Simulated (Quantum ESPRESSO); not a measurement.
# Angle-resolved view of bilayer GeS, part 10 of 10

Wanted: the bands by layer, the work function or ionisation potential, and valence spectra of bilayer GeS.

Quantum ESPRESSO 7.5; DFT, PBEsol, plane waves, ultrasoft GBRV pseudopotentials, scalar-relativistic (the session's first sound run).

So far. Step 2 (The crystal that the slab is cut from: self-consistent …): At this level the gap is 1.05 eV on the k-mesh of the self-consistent run, which can miss the band edges.

**12. With spin–orbit coupling**

Level of this step: DFT, PBEsol, plane waves, norm-conserving PseudoDojo pseudopotentials, with spin-orbit coupling (Quantum ESPRESSO).

Spin–orbit coupling splits and shifts levels of heavy atoms, so the bands are solved again with spinors.

bands.in

```
&control
  calculation = 'bands'
  prefix = 'pes'
  outdir = './tmp'
  pseudo_dir = './pp'
  verbosity = 'high'
/
&system
  ibrav = 0
  nat = 8
  ntyp = 2
  ecutwfc = 78.0
  ecutrho = 312.0
  occupations = 'smearing'
  nbnd = 102
  smearing = 'fd'
  degauss = 0.00147
  noncolin = .true.
  lspinorb = .true.
/
&electrons
  conv_thr = 4.8e-08
  mixing_beta = 0.3
  electron_maxstep = 120
  mixing_mode = 'local-TF'
  diago_full_acc = .true.
/
ATOMIC_SPECIES
Ge 72.6300 Ge.upf
S 32.0600 S.upf
CELL_PARAMETERS angstrom
 3.645999740 0.000000000 0.000000000
 0.000000000 4.298998300 0.000000000
 0.000000000 0.000000000 22.921539940
ATOMIC_POSITIONS crystal
Ge 0.750000000 0.879768170 0.666111500
S 0.250000000 0.502396450 0.656122480
S 0.750000000 0.002701930 0.564058010
Ge 0.250000000 0.377970730 0.553094230
Ge 0.750000000 0.622029270 0.446905770
S 0.250000000 0.997298070 0.435941990
S 0.750000000 0.497603550 0.343877520
Ge 0.250000000 0.120231830 0.333888500
K_POINTS crystal
61
 0.50000000 0.00000000 0.00000000 1
 0.46666667 0.00000000 0.00000000 1
 0.43333333 0.00000000 0.00000000 1
 0.40000000 0.00000000 0.00000000 1
 0.36666667 0.00000000 0.00000000 1
 0.33333333 0.00000000 0.00000000 1
 ! [... 53 more points ...]
 0.50000000 0.03333333 0.00000000 1
 0.50000000 0.00000000 0.00000000 1
```

On the command line:

```
OMP_NUM_THREADS=1 mpirun -n 4 pw.x -nk 4 -in bands.in > bands.out
```

The program printed:

```text
[banner, memory and clock lines left out]
Program PWSCF v.7.5 starts

          URL

     Atomic positions and unit cell read from directory:
     ./tmp/pes.save/

     Message from routine setup:
     using ibrav=0 with symmetry is DISCOURAGED, use correct ibrav instead

     G-vector sticks info

     bravais-lattice index     =            0
     lattice parameter (alat)  =       6.8899  a.u.
     unit-cell volume          =    2424.5118 (a.u.)^3
     number of atoms/cell      =            8
     number of atomic types    =            2
     number of electrons       =        80.00
     number of Kohn-Sham states=          102
     kinetic-energy cutoff     =      78.0000  Ry
     charge density cutoff     =     312.0000  Ry
     Exchange-correlation= PBESOL
                           (   1   4  10   8   0   0   0)
     Non magnetic calculation with spin-orbit

     celldm(1)=   6.889941  celldm(2)=   0.000000  celldm(3)=   0.000000
     celldm(4)=   0.000000  celldm(5)=   0.000000  celldm(6)=   0.000000

     crystal axes: (cart. coord. in units of alat)
               a(1) = (   1.000000   0.000000   0.000000 )
               a(2) = (   0.000000   1.179100   0.000000 )
               a(3) = (   0.000000   0.000000   6.286764 )

     reciprocal axes: (cart. coord. in units 2 pi/alat)
               b(1) = (  1.000000  0.000000  0.000000 )
               b(2) = (  0.000000  0.848104  0.000000 )
               b(3) = (  0.000000  0.000000  0.159064 )

     PseudoPot. # 1 for Ge read from file:
     ./pp/Ge.upf
     Pseudo is Norm-conserving + core correction, Zval = 14.0
     Generated using ONCVPSP code by D. R. Hamann
     Using radial grid of 1560 points, 10 beta functions with:
                l(1) =   0
                l(2) =   0
                l(3) =   1
[...]
PseudoPot. # 2 for S  read from file:
     ./pp/S.upf
     Pseudo is Norm-conserving + core correction, Zval =  6.0
     Generated using ONCVPSP code by D. R. Hamann
     Using radial grid of 1146 points, 10 beta functions with:
[...]
l(9) =   2
               l(10) =   2

     atomic species   valence    mass     pseudopotential
     Ge               14.00    72.63000     Ge( 1.00)
     S                 6.00    32.06000     S ( 1.00)

      4 Sym. Ops., with inversion, found ( 2 have fractional translation)

                                    s                        frac. trans.

      isym =  1     identity

 cryst.   s( 1) = (     1          0          0      )
                  (     0          1          0      )
                  (     0          0          1      )

 cart.    s( 1) = (  1.0000000  0.0000000  0.0000000 )
                  (  0.0000000  1.0000000  0.0000000 )
[...]
isym =  2     180 deg rotation - cart. axis [1,0,0]

 cryst.   s( 2) = (     1          0          0      )    f =(  0.5000000 )
[...]
isym =  3     inversion

 cryst.   s( 3) = (    -1          0          0      )
[...]
cart.    s( 3) = ( -1.0000000  0.0000000  0.0000000 )
                  (  0.0000000 -1.0000000  0.0000000 )
                  (  0.0000000  0.0000000 -1.0000000 )

      isym =  4     inv. 180 deg rotation - cart. axis [1,0,0]

 cryst.   s( 4) = (    -1          0          0      )    f =(  0.5000000 )
[...]
cart.    s( 4) = ( -1.0000000  0.0000000  0.0000000 )    f =(  0.5000000 )
                  (  0.0000000  1.0000000  0.0000000 )       (  0.0000000 )
                  (  0.0000000  0.0000000  1.0000000 )       (  0.0000000 )

   Cartesian axes

     site n.     atom                  positions (alat units)
         1        Ge     tau(   1) = (   0.7500000   1.0373347   4.1876858  )
         2        S      tau(   2) = (   0.2500000   0.5923757   4.1248872  )
         3        S      tau(   3) = (   0.7500000   0.0031858   3.5460996  )
         4        Ge     tau(   4) = (   0.2500000   0.4456653   3.4771729  )
         5        Ge     tau(   5) = (   0.7500000   0.7334347   2.8095911  )
         6        S      tau(   6) = (   0.2500000   1.1759142   2.7406644  )
[...]
Crystallographic axes

     site n.     atom                  positions (cryst. coord.)
[...]
5        Ge     tau(   5) = (  0.7500000  0.6220293  0.4469058  )
         6        S      tau(   6) = (  0.2500000  0.9972981  0.4359420  )
         7        S      tau(   7) = (  0.7500000  0.4976036  0.3438775  )
         8        Ge     tau(   8) = (  0.2500000  0.1202318  0.3338885  )

     number of k points=    61  Fermi-Dirac smearing, width (Ry)=  0.0015
                       cart. coord. in units 2pi/alat
        k(    1) = (   0.5000000   0.0000000   0.0000000), wk =   0.0163934
        k(    2) = (   0.4666667   0.0000000   0.0000000), wk =   0.0163934
        k(    3) = (   0.4333333   0.0000000   0.0000000), wk =   0.0163934
[...]
cryst. coord.
[...]
k(   60) = (   0.5000000   0.0333333   0.0000000), wk =   0.0163934
        k(   61) = (   0.5000000   0.0000000   0.0000000), wk =   0.0163934

     Dense  grid:   225537 G-vectors     FFT dimensions: (  40,  45, 243)

     Dynamical RAM for                 wfc:      87.79 MB

     Dynamical RAM for     wfc (w. buffer):      87.79 MB

     Dynamical RAM for           str. fact:       6.88 MB

     Dynamical RAM for           local pot:       0.00 MB

     Dynamical RAM for          nlocal pot:     117.06 MB

     Dynamical RAM for                qrad:       7.43 MB

     Dynamical RAM for          rho,v,vnew:      81.34 MB

     Dynamical RAM for           G-vectors:      14.63 MB

     Dynamical RAM for          h,s,v(r/c):       1.91 MB

     Dynamical RAM for          <psi|beta>:       0.85 MB

     Dynamical RAM for                 psi:     175.59 MB

     Dynamical RAM for                hpsi:     175.59 MB

     Dynamical RAM for      wfcinit/wfcrot:     131.93 MB

     The potential is recalculated from file :
     ./tmp/pes.save/charge-density

     Starting wfcs are  104 randomized atomic wfcs

     Band Structure Calculation
     Davidson diagonalization with overlap

     Computing kpt #:     1  of    16 on this pool

     Computing kpt #:     2  of    16 on this pool

     Computing kpt #:     3  of    16 on this pool
```

Run time: 7.9 min. Hardware: 4 MPI ranks of Intel Xeon Platinum 8488C (Sapphire Rapids), shared host.

The run was cut off at its time limit.

**13. Summary of results**

| Property | Result |
| --- | --- |
| ionisation potential | 4.96 eV |
| electron affinity (Kohn–Sham) | 3.59 eV |

What this shows: The valence top of bilayer GeS lies 4.96 eV below the vacuum and the lowest empty level 3.59 eV without spin–orbit coupling (4.98 and 3.57 eV with it). The gap on the path is indirect, from a point between Γ and Y to a point between X and Γ. The scalar-relativistic gap is 0.36 eV wider than in the crystal as given, the usual direction, since the bands that disperse along the stacking narrow in few sheets; relaxation of the sheet may add to it. At 21.2 eV the valence spectrum has its highest listed peaks within 10.8 eV at 1.1 eV (S 3p), 2.3 eV (S 3p) and 3.7 eV (S 3p). At 1486.7 eV the valence spectrum has its highest listed peaks within 13 eV at 1.0 eV (mixed, Ge 4s leading), 2.6 eV (S 3p), 3.7 eV (mixed, S 3p leading), 7.9 eV (Ge 4s) and 12.7 eV (S 3s), and the deeper Ge 3d line at 24.2 eV is higher still (without the spin–orbit splitting that a measurement shows). The shell named is the one with most of the intensity, cross sections included, not always the one with most states there. In the main run, from 1486.7 eV towards hard X-rays the Ge 4s share grows by 28 points, as its cross section falls more slowly with photon energy than those of the shells it gains on. The in-plane lattice is the parent's, not this functional's own, and band edges are sensitive to such strain. Where the k-mesh misses a band edge that the path finds, ionisation potential and affinity are moved to the path's edges (step: bands potential). Semilocal functionals put filled localised shells such as Ge 3d too near the top of the filled states. The affinity uses the Kohn–Sham gap, which is too small, so the true affinity is lower and the true ionisation potential usually higher.

[Logs are printed without paths, hosts, clocks, repeated set-up lines and the standing remarks that a program may print on its own settings, such as how far it seeks lower states.]

[Hosts, paths, dates, database ids (printed as entryN), source tags and the programs' standing remarks are cut or masked in the printed files.]

[Maps of the electrostatic potential energy from the unnamed code leave out the sawtooth potential of an applied field or a dipole correction, so their vacuum need not be flat; work functions include it.]
